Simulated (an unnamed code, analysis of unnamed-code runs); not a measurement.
# Preparing SrClF (P4/nmm) as a host crystal, part 2 of 2

Aim: the runs on the perfect crystal SrClF (P4/nmm) that a defect calculation needs first.

unnamed code; plane-wave PAW DFT, LDA; relaxation of the defect-free supercell from its symmetric sites (the session's first sound run).

So far: The starting structure; Defect free supercell relaxed from its symmetric sites.

### Step 3. Defect free supercell relaxed from displaced atoms

This step: plane-wave PAW DFT, LDA; relaxation of the defect-free supercell from random displacements, a test of the host's stability (unnamed code).

pristine.rattled/input.yaml

```yaml
crystal:
  lattice:
    - [12.0543866765, 0.0, 0.0]
    - [0.0, 12.0543866765, 0.0]
    - [0.0, 0.0, 13.5964275676]
  atoms:
    - { symbol: Sr, position: [0.0, 0.1666666667, 0.3990293767] }
    - { symbol: Sr, position: [0.1666666667, 0.0, 0.1009706233] }
    - { symbol: Cl, position: [0.1666666667, 0.0, 0.321947629] }
    - { symbol: Cl, position: [0.0, 0.1666666667, 0.178052371] }
    - { symbol: F, position: [0.1666666667, 0.1666666667, 0.0] }
    - { symbol: F, position: [0.0, 0.0, 0.0] }
    - { symbol: Sr, position: [0.0, 0.1666666667, 0.8990293767] }
    - { symbol: Sr, position: [0.1666666667, 0.0, 0.6009706233] }
    - { symbol: Cl, position: [0.1666666667, 0.0, 0.821947629] }
    - { symbol: Cl, position: [0.0, 0.1666666667, 0.678052371] }
    - { symbol: F, position: [0.1666666667, 0.1666666667, 0.5] }
    - { symbol: F, position: [0.0, 0.0, 0.5] }
    - { symbol: Sr, position: [0.0, 0.5, 0.3990293767] }
    - { symbol: Sr, position: [0.1666666667, 0.3333333333, 0.1009706233] }
    - { symbol: Cl, position: [0.1666666667, 0.3333333333, 0.321947629] }
    - { symbol: Cl, position: [0.0, 0.5, 0.178052371] }
    - { symbol: F, position: [0.1666666667, 0.5, 0.0] }
    - { symbol: F, position: [0.0, 0.3333333333, 0.0] }
    - { symbol: Sr, position: [0.0, 0.5, 0.8990293767] }
    - { symbol: Sr, position: [0.1666666667, 0.3333333333, 0.6009706233] }
    - { symbol: Cl, position: [0.1666666667, 0.3333333333, 0.821947629] }
    - { symbol: Cl, position: [0.0, 0.5, 0.678052371] }
    - { symbol: F, position: [0.1666666667, 0.5, 0.5] }
    - { symbol: F, position: [0.0, 0.3333333333, 0.5] }
    - { symbol: Sr, position: [0.0, 0.8333333333, 0.3990293767] }
    - { symbol: Sr, position: [0.1666666667, 0.6666666667, 0.1009706233] }
    - { symbol: Cl, position: [0.1666666667, 0.6666666667, 0.321947629] }
    - { symbol: Cl, position: [0.0, 0.8333333333, 0.178052371] }
    - { symbol: F, position: [0.1666666667, 0.8333333333, 0.0] }
    - { symbol: F, position: [0.0, 0.6666666667, 0.0] }
[... 72 atom lines left out ...]
    - { symbol: Sr, position: [0.6666666667, 0.8333333333, 0.8990293767] }
    - { symbol: Sr, position: [0.8333333333, 0.6666666667, 0.6009706233] }
    - { symbol: Cl, position: [0.8333333333, 0.6666666667, 0.821947629] }
    - { symbol: Cl, position: [0.6666666667, 0.8333333333, 0.678052371] }
    - { symbol: F, position: [0.8333333333, 0.8333333333, 0.5] }
    - { symbol: F, position: [0.6666666667, 0.6666666667, 0.5] }
basis:
  ecutwfc: 420
  xc_grid: 2
hamiltonian:
  xc: lda
kpoints:
  mp_grid: { grid: [1, 1, 1] }
scf:
  occupations: { method: fermi_dirac, width: 0.01 }
  max_iter: 80
output:
  forces: true
relax:
  f_tol: 0.01
  max_steps: 120
  random_displacement: { amplitude: 0.08, seed: 57 }
checkpoint:
  write: "../pristine.rattled.run"
  compress: false
  write_wavefunctions: false
  write_every: 100000
```

Command:

```
$ dft run input.yaml --threads 4 --pin off --max-ram 15073MiB --backend cpu --events-out ev --progress --plain --runs-dir out
```

Numbers of over 12 decimals in the logs are rounded to 6 here.

Log:

```text
[...]
Crystal: 108 atoms, lattice volume = 1975.673 Å³
Basis set: ecut = 420 eV, 38661 PW (Γ), exchange–correlation on 162×162×192 points (8 copies of the dense FFT grid, shifted against one another)
Bands: 540, of which v1, the nominal top of the filled ones, is band 432 counted from 1 (431 counted from 0)
Symmetry: 1 space group operations
k-points: 1
[...]
SCF iter   1: F=—  HF=-190417.500784 eV  |F-HF|=—  |Δ(HF+E_count)|=         —  Δρ=1.34e-2  dr2=2.68e0  ethr=1.77e-3  ⟨swp⟩=8.0  Hψ=2780  notcnv=0  defer=95
[...]
SCF iter   7: F=-190416.777858 eV  HF=-190416.777859 eV  |F-HF|=4.74e-7  |Δ(HF+E_count)|=   8.32e-6  Δρ=1.02e-5  dr2=1.31e-6  ethr=2.89e-10  ⟨swp⟩=5.0  Hψ=1846  notcnv=0
SCF 1 converged in 7 iterations: F = -190416.777858 eV  dr2 = 1.31e-6
[...]
relax step   1: F+E_penalty+E_count = -190416.77785826 eV  Δ(F+E_penalty+E_count) = +0.000e0 eV  max|allowed force component| = 9.382e-1 eV/Å  Δτ_max = 0.0000 Å  (7 SCF iters, dr2 threshold 2.50e-6 eV, accepted)
[... the SCF cycles and remarks between the steps are left out from here to the last step ...]
relax step   2: F+E_penalty+E_count = -190417.58024016 eV  Δ(F+E_penalty+E_count) = -8.024e-1 eV  max|allowed force component| = 1.002e0 eV/Å  Δτ_max = 0.1897 Å  (7 SCF iters, dr2 threshold 5.50e-5 eV, accepted)
relax step   3: F+E_penalty+E_count = -190418.63459573 eV  Δ(F+E_penalty+E_count) = -1.054e0 eV  max|allowed force component| = 1.933e-2 eV/Å  Δτ_max = 0.1176 Å  (6 SCF iters, dr2 threshold 6.28e-5 eV, accepted)
relax step   4: F+E_penalty+E_count = -190418.63460132 eV  Δ(F+E_penalty+E_count) = -5.598e-6 eV  max|allowed force component| = 1.925e-2 eV/Å  Δτ_max = 0.0000 Å  (4 SCF iters, accepted)
SCF iter   1: F=—  HF=-190418.632375 eV  |F-HF|=—  |Δ(HF+E_count)|=         —  Δρ=3.27e-4  dr2=1.83e-3  ethr=3.46e-6  ⟨swp⟩=4.0  Hψ=854  notcnv=0  defer=104
[...]
SCF iter   6: F=-190418.635560 eV  HF=-190418.635560 eV  |F-HF|=6.98e-10  |Δ(HF+E_count)|=   2.18e-8  Δρ=9.45e-7  dr2=1.25e-8  ethr=1.16e-11  ⟨swp⟩=4.0  Hψ=1548  notcnv=0
SCF 5 converged in 6 iterations: F = -190418.635560 eV  dr2 = 1.25e-8
relax step   5: F+E_penalty+E_count = -190418.63556007 eV  Δ(F+E_penalty+E_count) = -9.587e-4 eV  max|allowed force component| = 8.882e-4 eV/Å  Δτ_max = 0.0072 Å  (6 SCF iters, accepted)
SCF converged after 6 iterations
Free energy (F): -190418.635560 eV
[...]
Internal energy: -190418.635560 eV  (E = F + TS)
E sigma→0 (E₀):  -190418.635560 eV
Fermi energy:    7.908742 eV
[...]
--- Forces (eV/Å), atoms counted from 1 ---
  atom   1  Sr     0.00027918    -0.00030603    -0.00062196
  atom   2  Sr     0.00009043     0.00008691     0.00058063
  atom   3  Cl     0.00025537     0.00010721    -0.00023544
  atom   4  Cl    -0.00018433    -0.00008097    -0.00000805
  atom   5  F     -0.00002232    -0.00000445    -0.00015761
  atom   6  F      0.00023856    -0.00011733    -0.00006010
  atom   7  Sr     0.00016849     0.00033708    -0.00006141
  atom   8  Sr    -0.00006405     0.00000337     0.00054657
  atom   9  Cl     0.00009891    -0.00030218    -0.00013017
  atom  10  Cl    -0.00012927    -0.00005828     0.00069947
  atom  11  F     -0.00002805    -0.00006956     0.00013604
  atom  12  F     -0.00025609    -0.00034147     0.00068395
  atom  13  Sr     0.00019081     0.00001999    -0.00012388
  atom  14  Sr     0.00042390     0.00042983     0.00043288
  atom  15  Cl    -0.00018740    -0.00019889    -0.00031460
  atom  16  Cl     0.00012641     0.00009294     0.00029788
  atom  17  F     -0.00000897     0.00005599     0.00054668
  atom  18  F      0.00006015     0.00011099     0.00018453
  atom  19  Sr    -0.00019994     0.00002451    -0.00076007
  atom  20  Sr     0.00020025    -0.00054831     0.00045838
  atom  21  Cl    -0.00016897     0.00014037    -0.00026613
  atom  22  Cl     0.00004806     0.00033366     0.00007416
  atom  23  F     -0.00013131     0.00012724    -0.00013043
  atom  24  F     -0.00003435     0.00005585     0.00004564
  atom  25  Sr    -0.00010393    -0.00006028    -0.00014709
  atom  26  Sr    -0.00002471     0.00016305     0.00016948
  atom  27  Cl     0.00038215     0.00020220    -0.00057202
  atom  28  Cl     0.00036458    -0.00029294     0.00014000
  atom  29  F      0.00005536    -0.00015823     0.00008504
  atom  30  F      0.00017583    -0.00013428     0.00045747
  atom  31  Sr    -0.00011202     0.00024349    -0.00088862
  atom  32  Sr    -0.00043679     0.00006109     0.00028592
  atom  33  Cl     0.00006168     0.00017713    -0.00019968
  atom  34  Cl     0.00005381    -0.00036078     0.00047950
  atom  35  F      0.00018361     0.00006783    -0.00000617
  atom  36  F      0.00000684     0.00014939    -0.00008125
  atom  37  Sr     0.00046821     0.00024387    -0.00029362
  atom  38  Sr     0.00035114     0.00001928     0.00068668
  atom  39  Cl     0.00009288     0.00013696     0.00007778
  atom  40  Cl     0.00023569    -0.00000221     0.00011509
  atom  41  F      0.00009597     0.00004286    -0.00011657
  atom  42  F     -0.00003646    -0.00013427     0.00002541
  atom  43  Sr     0.00012503     0.00008984    -0.00025144
  atom  44  Sr     0.00001135     0.00000437     0.00052669
  atom  45  Cl    -0.00033660     0.00020481    -0.00022683
  atom  46  Cl    -0.00040760     0.00004188     0.00041190
  atom  47  F      0.00007693    -0.00026432     0.00073997
  atom  48  F      0.00028261     0.00013599     0.00015122
  atom  49  Sr    -0.00002987    -0.00008634    -0.00052509
  atom  50  Sr     0.00006283     0.00065697     0.00012373
  atom  51  Cl     0.00023992    -0.00066443    -0.00038070
  atom  52  Cl     0.00010711    -0.00020036     0.00018298
  atom  53  F      0.00017211    -0.00035656     0.00030978
  atom  54  F      0.00015340     0.00025495    -0.00005866
  atom  55  Sr     0.00001123    -0.00001391    -0.00086545
  atom  56  Sr    -0.00001716    -0.00037353     0.00060261
  atom  57  Cl    -0.00012331     0.00015176    -0.00060244
  atom  58  Cl    -0.00041167     0.00029613    -0.00004208
  atom  59  F     -0.00011681     0.00004981    -0.00015943
  atom  60  F     -0.00034187    -0.00014238    -0.00008178
  atom  61  Sr    -0.00011719    -0.00008390    -0.00050862
  atom  62  Sr    -0.00034177    -0.00018891     0.00021380
  atom  63  Cl    -0.00012901     0.00016157    -0.00030396
  atom  64  Cl     0.00025532     0.00017029     0.00007860
  atom  65  F     -0.00009040    -0.00010234    -0.00003947
  atom  66  F      0.00018647    -0.00023710     0.00009564
  atom  67  Sr     0.00008025     0.00017346    -0.00039115
  atom  68  Sr    -0.00002077     0.00004164     0.00057505
  atom  69  Cl    -0.00019376    -0.00011572    -0.00061116
  atom  70  Cl    -0.00000498    -0.00046668     0.00021802
  atom  71  F     -0.00007317     0.00023763     0.00004102
  atom  72  F     -0.00024298    -0.00025831    -0.00016495
  atom  73  Sr    -0.00018691     0.00012857    -0.00073409
  atom  74  Sr     0.00002632    -0.00019231     0.00027368
  atom  75  Cl     0.00012108     0.00003799     0.00007621
  atom  76  Cl     0.00030678    -0.00011444     0.00024621
  atom  77  F     -0.00014107    -0.00014266    -0.00027230
  atom  78  F     -0.00004552     0.00002413     0.00021054
  atom  79  Sr    -0.00031594    -0.00005322    -0.00028163
  atom  80  Sr     0.00000363    -0.00014440     0.00051490
  atom  81  Cl    -0.00017804     0.00017932    -0.00012005
  atom  82  Cl    -0.00003992     0.00012283     0.00000074
  atom  83  F      0.00004355    -0.00001838     0.00015360
  atom  84  F     -0.00026312     0.00004694     0.00028969
  atom  85  Sr     0.00041994    -0.00000020    -0.00035996
  atom  86  Sr     0.00007678     0.00010541     0.00052536
  atom  87  Cl     0.00008625    -0.00021097    -0.00032640
  atom  88  Cl     0.00028487     0.00003940     0.00041027
  atom  89  F     -0.00037309     0.00010793     0.00049103
  atom  90  F      0.00007606    -0.00014838    -0.00022236
  atom  91  Sr    -0.00036546     0.00030308    -0.00076663
  atom  92  Sr     0.00012383    -0.00037754     0.00060892
  atom  93  Cl    -0.00015321     0.00018839    -0.00049285
  atom  94  Cl    -0.00015251     0.00017217    -0.00049825
  atom  95  F      0.00033116     0.00024114    -0.00030453
  atom  96  F      0.00009442     0.00012177    -0.00017152
  atom  97  Sr    -0.00006838     0.00003803    -0.00036888
  atom  98  Sr    -0.00004366     0.00018877    -0.00004243
  atom  99  Cl     0.00005166     0.00028837    -0.00059741
  atom 100  Cl     0.00005045     0.00044006     0.00051833
  atom 101  F     -0.00036238     0.00017918    -0.00021044
  atom 102  F     -0.00016264    -0.00017735     0.00033390
  atom 103  Sr    -0.00047170    -0.00020919    -0.00047714
  atom 104  Sr     0.00042004     0.00010607     0.00081078
  atom 105  Cl    -0.00026160    -0.00007709    -0.00038798
  atom 106  Cl    -0.00024512    -0.00031889     0.00015419
  atom 107  F      0.00019629    -0.00005497    -0.00001352
  atom 108  F     -0.00021620    -0.00018415    -0.00010233
  max |Σ_I F_I| component: 4.02e-5 eV/Å
--- Relaxed structure (5 steps of the walk, 5 accepted, 0 SCFs on fresh bases) ---
  F+E_penalty+E_count = -190418.63556007 eV   max|allowed force component| = 8.882e-4 eV/Å
  atoms:
    - { symbol: Sr, position: [-0.000255, 0.166597, 0.399274] }
    - { symbol: Sr, position: [0.166413, -9.380213685831196e-5, 0.101237] }
    - { symbol: Cl, position: [0.166408, -9.063929042772568e-5, 0.322178] }
    - { symbol: Cl, position: [-0.000245, 0.166584, 0.178345] }
    - { symbol: F, position: [0.166415, 0.166569, 0.000257] }
    - { symbol: F, position: [-0.000254, -8.848829699629248e-5, 0.000262] }
    - { symbol: Sr, position: [-0.000249, 0.166566, 0.899265] }
    - { symbol: Sr, position: [0.166418, -7.864147431417764e-5, 0.601226] }
    - { symbol: Cl, position: [0.166416, -7.966568250646605e-5, 0.822172] }
    - { symbol: Cl, position: [-0.000244, 0.166585, 0.678314] }
    - { symbol: F, position: [0.166419, 0.166594, 0.500250] }
    - { symbol: F, position: [-0.000246, -7.301874139099754e-5, 0.500233] }
    - { symbol: Sr, position: [-0.000255, 0.499917, 0.399280] }
    - { symbol: Sr, position: [0.166409, 0.333232, 0.101237] }
    - { symbol: Cl, position: [0.166423, 0.333265, 0.322183] }
    - { symbol: Cl, position: [-0.000252, 0.499904, 0.178333] }
    - { symbol: F, position: [0.166420, 0.499904, 0.000251] }
    - { symbol: F, position: [-0.000248, 0.333232, 0.000251] }
    - { symbol: Sr, position: [-0.000239, 0.499903, 0.899276] }
    - { symbol: Sr, position: [0.166421, 0.333259, 0.601238] }
    - { symbol: Cl, position: [0.166430, 0.333232, 0.822177] }
    - { symbol: Cl, position: [-0.000249, 0.499902, 0.678341] }
    - { symbol: F, position: [0.166423, 0.499920, 0.500268] }
    - { symbol: F, position: [-0.000251, 0.333256, 0.500257] }
    - { symbol: Sr, position: [-0.000249, 0.833247, 0.399273] }
    - { symbol: Sr, position: [0.166418, 0.666572, 0.101243] }
    - { symbol: Cl, position: [0.166404, 0.666572, 0.322192] }
    - { symbol: Cl, position: [-0.000258, 0.833244, 0.178340] }
    - { symbol: F, position: [0.166418, 0.833244, 0.000256] }
    - { symbol: F, position: [-0.000245, 0.666573, 0.000254] }
    - { symbol: Sr, position: [-0.000243, 0.833239, 0.899281] }
    - { symbol: Sr, position: [0.166426, 0.666585, 0.601246] }
    - { symbol: Cl, position: [0.166422, 0.666574, 0.822176] }
    - { symbol: Cl, position: [-0.000246, 0.833265, 0.678324] }
    - { symbol: F, position: [0.166416, 0.833245, 0.500256] }
    - { symbol: F, position: [-0.000249, 0.666577, 0.500267] }
    - { symbol: Sr, position: [0.333074, 0.166585, 0.399269] }
    - { symbol: Sr, position: [0.499744, -9.490320221369765e-5, 0.101232] }
    - { symbol: Cl, position: [0.499746, -9.568842792407565e-5, 0.322167] }
    - { symbol: Cl, position: [0.333072, 0.166574, 0.178339] }
    - { symbol: F, position: [0.499748, 0.166570, 0.000260] }
    - { symbol: F, position: [0.333081, -9.20925217520616e-5, 0.000254] }
    - { symbol: Sr, position: [0.333085, 0.166570, 0.899269] }
    - { symbol: Sr, position: [0.499756, -7.991017502206279e-5, 0.601226] }
    - { symbol: Cl, position: [0.499768, -9.522744957413503e-5, 0.822179] }
    - { symbol: Cl, position: [0.333104, 0.166577, 0.678323] }
    - { symbol: F, position: [0.499748, 0.166589, 0.500234] }
    - { symbol: F, position: [0.333081, -8.537121283449434e-5, 0.500245] }
    - { symbol: Sr, position: [0.333087, 0.499924, 0.399285] }
    - { symbol: Sr, position: [0.499742, 0.333233, 0.101243] }
    - { symbol: Cl, position: [0.499738, 0.333275, 0.322181] }
    - { symbol: Cl, position: [0.333076, 0.499921, 0.178333] }
    - { symbol: F, position: [0.499751, 0.499913, 0.000258] }
    - { symbol: F, position: [0.333079, 0.333231, 0.000262] }
    - { symbol: Sr, position: [0.333091, 0.499907, 0.899288] }
    - { symbol: Sr, position: [0.499754, 0.333251, 0.601241] }
    - { symbol: Cl, position: [0.499760, 0.333233, 0.822195] }
    - { symbol: Cl, position: [0.333105, 0.499909, 0.678351] }
    - { symbol: F, position: [0.499757, 0.499923, 0.500272] }
    - { symbol: F, position: [0.333093, 0.333256, 0.500261] }
    - { symbol: Sr, position: [0.333086, 0.833247, 0.399277] }
    - { symbol: Sr, position: [0.499758, 0.666580, 0.101236] }
    - { symbol: Cl, position: [0.499753, 0.666575, 0.322182] }
    - { symbol: Cl, position: [0.333073, 0.833233, 0.178339] }
    - { symbol: F, position: [0.499757, 0.833246, 0.000257] }
    - { symbol: F, position: [0.333081, 0.666584, 0.000257] }
    - { symbol: Sr, position: [0.333088, 0.833242, 0.899273] }
    - { symbol: Sr, position: [0.499760, 0.666588, 0.601251] }
    - { symbol: Cl, position: [0.499765, 0.666587, 0.822194] }
    - { symbol: Cl, position: [0.333089, 0.833269, 0.678334] }
    - { symbol: F, position: [0.499757, 0.833245, 0.500255] }
    - { symbol: F, position: [0.333095, 0.666590, 0.500270] }
    - { symbol: Sr, position: [0.666415, 0.166586, 0.399271] }
    - { symbol: Sr, position: [0.833084, -8.788215141964381e-5, 0.101245] }
    - { symbol: Cl, position: [0.833076, -8.440966993251037e-5, 0.322169] }
    - { symbol: Cl, position: [0.666401, 0.166582, 0.178337] }
    - { symbol: F, position: [0.833090, 0.166575, 0.000266] }
    - { symbol: F, position: [0.666425, -9.04022842848243e-5, 0.000259] }
    - { symbol: Sr, position: [0.666425, 0.166574, 0.899279] }
    - { symbol: Sr, position: [0.833089, -7.848443305174413e-5, 0.601226] }
    - { symbol: Cl, position: [0.833098, -9.113596827250214e-5, 0.822175] }
    - { symbol: Cl, position: [0.666420, 0.166574, 0.678335] }
    - { symbol: F, position: [0.833079, 0.166590, 0.500248] }
    - { symbol: F, position: [0.666423, -8.2939495866306e-5, 0.500242] }
    - { symbol: Sr, position: [0.666406, 0.499917, 0.399278] }
    - { symbol: Sr, position: [0.833085, 0.333239, 0.101238] }
    - { symbol: Cl, position: [0.833074, 0.333261, 0.322180] }
    - { symbol: Cl, position: [0.666411, 0.499911, 0.178326] }
    - { symbol: F, position: [0.833101, 0.499903, 0.000252] }
    - { symbol: F, position: [0.666416, 0.333240, 0.000268] }
    - { symbol: Sr, position: [0.666430, 0.499904, 0.899289] }
    - { symbol: Sr, position: [0.833079, 0.333253, 0.601240] }
    - { symbol: Cl, position: [0.833092, 0.333228, 0.822187] }
    - { symbol: Cl, position: [0.666425, 0.499910, 0.678363] }
    - { symbol: F, position: [0.833070, 0.499911, 0.500267] }
    - { symbol: F, position: [0.666412, 0.333249, 0.500262] }
    - { symbol: Sr, position: [0.666419, 0.833246, 0.399269] }
    - { symbol: Sr, position: [0.833092, 0.666568, 0.101246] }
    - { symbol: Cl, position: [0.833081, 0.666565, 0.322191] }
    - { symbol: Cl, position: [0.666419, 0.833226, 0.178327] }
    - { symbol: F, position: [0.833100, 0.833240, 0.000268] }
    - { symbol: F, position: [0.666433, 0.666578, 0.000253] }
    - { symbol: Sr, position: [0.666438, 0.833246, 0.899280] }
    - { symbol: Sr, position: [0.833081, 0.666584, 0.601238] }
    - { symbol: Cl, position: [0.833103, 0.666582, 0.822181] }
    - { symbol: Cl, position: [0.666432, 0.833263, 0.678335] }
    - { symbol: F, position: [0.833082, 0.833251, 0.500251] }
    - { symbol: F, position: [0.666420, 0.666586, 0.500264] }
```

The job ended after 1.8 min (4 threads of Arm Neoverse V1, shared host; peak memory 2.7 GiB).

Relaxation path:

| step | energy less that of the first step (eV) | largest force component (eV/Å) |
| --- | --- | --- |
| 1 | 0.0000 | 0.9382 |
| 2 | -0.8024 | 1.0024 |
| 3 | -1.8567 | 0.0193 |
| 4 | -1.8567 | 0.0192 |
| 5 | -1.8577 | 0.0009 |

The relaxation ends 17 meV an atom lower than the displaced start, with a largest force component of 8.9e-4 eV/Å.

### Step 4. Results

```yaml
supercell_relaxed_in_its_symmetry_less_the_displaced_and_relaxed_one: 0.000 eV
```

What this shows: The energy fell by 1.858 eV from the randomly displaced start; the atoms end within 0.005 Å of the sites as typed, once the mean shift is taken out. The displaced cell ends within 0.01 eV of the symmetric one relaxed in its symmetry, so no lower structure shows in this supercell. All at zero temperature.

[Logs are printed without paths, hosts, clocks, repeated set-up lines and the standing remarks that a program may print on its own settings, such as how far it seeks lower states.]

[Hosts, paths, dates, database ids (printed as entryN), source tags and the programs' standing remarks are cut or masked in the printed files.]

[Runs of the host that timed out are not shown.]

[For some hosts the program warned that the k-mesh of the response run may be too coarse for force constants and the static dielectric constant; such warnings are not always shown.]
